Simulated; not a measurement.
# Rb2CoF4: parallel and opposed starts, part 2 of 2

Does Rb2CoF4 prefer parallel or opposed moments?

Plane-wave spin-polarised DFT; first run at LDA with U = 3.5 eV on Co d; each input names its own settings.

So far, largest site moment (μB): step 2 (order 1, typed as ferro +) 2.59; step 3 (start 2: antiferro q=(0,0,1/2) +−) 2.57.

In doubt: couplings from runs with rigid moments are approximate, which bears on exchange couplings and what follows from them.

## (4) Run 3 (antiferro q=(0,1/2,0) +−)

Level of this step: LDA with U = 3.5 eV on Co d; plane-wave spin-polarised DFT, collinear, default PAW files, self-consistent single point.

A self-consistent run from these starting moments shows which magnetic state they lead to.

The shells start from the occupation matrices of the lowest run so far, in the hope that the orders share one orbital state.

The cell is doubled to 14 atoms to hold this order.

This run holds the same structure in another cell (b 7.549 → 15.098 Å, c 15.098 → 7.549 Å).

Contents of input.yaml:

```yaml
crystal:
  lattice:
    - [-2.101867, 2.101867, 6.938967]
    - [4.203734, -4.203734, 13.877934]
    - [2.101867, 2.101867, -6.938967]
  atoms:
    - { symbol: Rb, position: [0.645246, 0.322623, 0.0] }
    - { symbol: Rb, position: [0.645246, 0.822623, 0.0] }
    - { symbol: Rb, position: [0.354754, 0.177377, 0.0] }
    - { symbol: Rb, position: [0.354754, 0.677377, 0.0] }
    - { symbol: Co, position: [0.0, 0.0, 0.0], spin: 3.0 }
    - { symbol: Co, position: [0.0, 0.5, 0.0], spin: -3.0 }
    - { symbol: F, position: [0.0, 0.25, 0.5] }
    - { symbol: F, position: [0.0, 0.75, 0.5] }
    - { symbol: F, position: [0.5, 0.0, 0.5] }
    - { symbol: F, position: [0.5, 0.5, 0.5] }
    - { symbol: F, position: [0.85329, 0.426645, 0.0] }
    - { symbol: F, position: [0.85329, 0.926645, 0.0] }
    - { symbol: F, position: [0.14671, 0.073355, 0.0] }
    - { symbol: F, position: [0.14671, 0.573355, 0.0] }
magnetization:
  spin_polarized: true
kpoints:
  mp_grid: { grid: [10, 5, 10] }
hamiltonian:
  xc: lda
  hubbard:
    occupation_matrices:
      a2_more:
        matrix:
          - [0.9954, 0.0, 0.0, 0.0, 0.0]
          - [0.0, 0.998, 0.0, 0.0, 0.0]
          - [0.0, 0.0, 0.998, 0.0, 0.0]
          - [0.0, 0.0, 0.0, 0.9945, 0.0]
          - [0.0, 0.0, 0.0, 0.0, 0.998]
      a2_less:
        matrix:
          - [0.1725, 0.0422, -0.0422, 0.0, 0.1733]
          - [0.0422, 0.5633, 0.4191, 0.0784, 0.2003]
          - [-0.0422, 0.4191, 0.5633, 0.0784, -0.2003]
          - [0.0, 0.0784, 0.0784, 0.1226, 0.0]
          - [0.1733, 0.2003, -0.2003, 0.0, 0.8567]
    sites:
      - { site: 4, l: d, u_eff: 3.5, starting_ns: [{ spin: up, occupation_matrix: a2_more }, { spin: down, occupation_matrix: a2_less }] }
      - { site: 5, l: d, u_eff: 3.5, starting_ns: [{ spin: up, occupation_matrix: a2_less }, { spin: down, occupation_matrix: a2_more }] }
    projectors: ortho-atomic
scf:
  occupations: { method: fermi_dirac, width: 0.1 }
  lower_state_search: "off"
checkpoint:
  write: ground.run
  compress: false
  write_wavefunctions: false
  write_every: 100000
```

Launch:

```console
$ dft run input.yaml --threads 4 --pin off --max-ram 8192MiB --backend cpu --events-out ev --progress --plain --runs-dir out
```

Numbers of over 12 decimals in the logs are rounded to 6 here.

Output:

```text
[...]
Crystal: 14 atoms, lattice volume = 245.242 Å³
Basis set: ecut = 420 eV, 4741 PW (Γ), FFT grids on a1+a3, a2+2a3, a3
Bands: 80, of which v1, the nominal top of the filled ones, is band 63 counted from 1 (62 counted from 0)
Symmetry: 2 space group operations
k-points: 252 of 500
[...]
Starting moments: Σ|m| = 6 μB on 2 of 14 sites
[...]
Free energy (F): -29166.799514 eV
[...]
Internal energy: -29166.799511 eV  (E = F + TS)
E sigma→0 (E₀):  -29166.799513 eV
Entropy (-TS):   -0.000002 eV (-0.000 meV/atom)
Fermi energy:    5.457671 eV
[...]
--- Specified on-site occupations, and those of the state reported ---
  electrons in the specified blocks: 14.5246 specified, 14.5179 found
[...]
Occupation matrices written to <dir>
[key lines of the parts left out:]
SCF converged after 26 iterations
Magnetization: 0.0000 μB (63.0000 up, 63.0000 down)
```

It took 3.9 min on 4 threads of Arm Neoverse V1, shared host; peak memory 6 GiB.

Site moment by atom:

| atom | site moment (μB) |
| --- | --- |
| Rb1 | 0.00 |
| Rb2 | 0.00 |
| Rb3 | 0.00 |
| Rb4 | 0.00 |
| Co5 | 2.58 |
| Co6 | -2.58 |
| F7 | 0.00 |
| F8 | 0.00 |
| F9 | 0.06 |
| F10 | -0.06 |
| F11 | -0.04 |
| F12 | 0.04 |
| F13 | 0.04 |
| F14 | -0.04 |

The run ends antiferromagnetic, with moments up to 2.58 μB, 3.28 meV an atom below the first run in free energy.

## (5) Run 4 (ferro +)

The same order again, its shells started from the orbital state of the lowest run.

Contents of input.yaml:

```yaml
crystal:
  lattice:
    - [-2.101867, 2.101867, 6.938967]
    - [2.101867, -2.101867, 6.938967]
    - [2.101867, 2.101867, -6.938967]
  atoms:
    - { symbol: Rb, position: [0.645246, 0.645246, 0.0] }
    - { symbol: Rb, position: [0.354754, 0.354754, 0.0] }
    - { symbol: Co, position: [0.0, 0.0, 0.0], spin: 3.0 }
    - { symbol: F, position: [0.0, 0.5, 0.5] }
    - { symbol: F, position: [0.5, 0.0, 0.5] }
    - { symbol: F, position: [0.85329, 0.85329, 0.0] }
    - { symbol: F, position: [0.14671, 0.14671, 0.0] }
magnetization:
  spin_polarized: true
kpoints:
  mp_grid: { grid: [10, 10, 10] }
hamiltonian:
  xc: lda
  hubbard:
    occupation_matrices:
      a2_more:
        matrix:
          - [0.9954, 0.0, 0.0, 0.0, 0.0]
          - [0.0, 0.998, 0.0, 0.0, 0.0]
          - [0.0, 0.0, 0.998, 0.0, 0.0]
          - [0.0, 0.0, 0.0, 0.9945, 0.0]
          - [0.0, 0.0, 0.0, 0.0, 0.998]
      a2_less:
        matrix:
          - [0.1725, 0.0422, -0.0422, 0.0, 0.1733]
          - [0.0422, 0.5633, 0.4191, 0.0784, 0.2003]
          - [-0.0422, 0.4191, 0.5633, 0.0784, -0.2003]
          - [0.0, 0.0784, 0.0784, 0.1226, 0.0]
          - [0.1733, 0.2003, -0.2003, 0.0, 0.8567]
    sites:
      - { site: 2, l: d, u_eff: 3.5, starting_ns: [{ spin: up, occupation_matrix: a2_more }, { spin: down, occupation_matrix: a2_less }] }
    projectors: ortho-atomic
scf:
  occupations: { method: fermi_dirac, width: 0.1 }
  lower_state_search: "off"
checkpoint:
  write: ground.run
  compress: false
  write_wavefunctions: false
  write_every: 100000
```

Output:

```text
[...]
Crystal: 7 atoms, lattice volume = 122.621 Å³
Basis set: ecut = 420 eV, 2347 PW (Γ), FFT grids on a1+a3, a2+a3, a3
Bands: 40, of which v1, the nominal top of the filled ones, is band 32 counted from 1 (31 counted from 0)
Symmetry: 4 space group operations
k-points: 282 of 1000
[...]
Starting moments: Σ|m| = 3 μB on 1 of 7 sites
[...]
Free energy (F): -14583.376786 eV
[...]
Internal energy: -14583.376784 eV  (E = F + TS)
E sigma→0 (E₀):  -14583.376785 eV
Entropy (-TS):   -0.000001 eV (-0.000 meV/atom)
Fermi energy:    5.447876 eV
[...]
--- Specified on-site occupations, and those of the state reported ---
  electrons in the specified blocks: 7.2623 specified, 7.2518 found
[...]
Occupation matrices written to <dir>
[key lines of the parts left out:]
SCF converged after 25 iterations
Magnetization: 3.0000 μB (33.0000 up, 30.0000 down)
```

Elapsed: 99 s, on 4 threads; peak memory 2.1 GiB.

The run ends ferromagnetic, with moments up to 2.59 μB.

It ends on the same state as the earlier run of this order.

## (6) Energies of the orders

Lowest of the starts tried; no proof of the ground state. Ranking, by row:

| typed order | final state | order kept | energy over the lowest (meV an atom) | energy (meV a magnetic atom) | largest moment (μB) | net moment (μB a cell) | atoms |
| --- | --- | --- | --- | --- | --- | --- | --- |
| antiferro q=(0,0,1/2) +- | antiferromagnetic | yes | 0 | 0 | 2.567 | 0 | 14 |
| antiferro q=(0,1/2,0) +- | antiferromagnetic | yes | 3.11 | 21.77 | 2.58 | 0 | 14 |
| ferro + | ferromagnetic | yes | 6.392 | 44.74 | 2.593 | 3 | 7 |

## (7) Against a Heisenberg model

Couplings from a run on the lowest state (rigid moments), the nearest shells, then any above a tenth of the largest J:

| pair | distance (Å) | mean J (meV) | range within the shell (meV) |
| --- | --- | --- | --- |
| Co–Co | 4.20 | -5.89 | 0 |
| Co–Co | 5.94 | -0.0484 | 0.0089 |
| Co–Co | 7.55 | -1.8e-4 | 0 |
| Co–Co | 8.41 | 0.0526 | 0 |
| Co–Co | 9.40 | 3.8e-4 | 0 |
| Co–Co | 9.61 | -6.5e-5 | 0 |

With E = −Σ J e·e over ordered pairs, summed pair by pair out to 11.30 Å, the orders cost (meV a magnetic atom):

| typed order | self-consistent | from the couplings |
| --- | --- | --- |
| antiferro q=(0,0,1/2) +- | 0.0 | 0.0 |
| antiferro q=(0,1/2,0) +- | 21.8 | 23.2 |
| ferro + | 44.7 | 47.2 |

## (8) Outcome

```
lowest state found                : antiferromagnetic (typed antiferro q=(0,0,1/2) +−)
largest site moment in that state : 2.57 μB
net moment a cell in that state   : 0 μB
next state                        : antiferromagnetic, 21.8 meV a magnetic atom higher
```

**Reading.** Of the runs that finished, the antiferromagnetic state from the start «antiferro q=(0,0,1/2) +−» lies lowest, with moments up to 2.57 μB, 22 meV a magnetic atom below the next, another antiferromagnetic state. The moments on Co change by no more than 2 % between the orders, so they keep their size. The couplings rank the orders as the self-consistent runs do; the largest miss is 2.41 meV, on an order at 44.7 meV.

**Limits.** Only 3 distinct end states were reached, which is no proof of the ground state: further patterns and wavevectors are not in the ranking. The cell is a computed entry of a database, at its computed volume; whether it is the phase that this substance takes at low temperature was not checked, so the results belong to this structure alone. The program's own search for lower states was off in the run that this rests on.

[Logs and program files are shortened in this print: banners, set-up blocks, solver, clock and traceback lines can be left out without a mark of their own.]

[Logs are printed without paths, hosts, clocks, repeated set-up lines and the standing remarks that a program may print on its own settings, such as how far it seeks lower states.]

[Hosts, paths, dates, database ids (printed as entryN), source tags and the programs' standing remarks are cut or masked in the printed files.]

[Where a cell is said to come from a database of computed structures, the database is the Materials Project.]
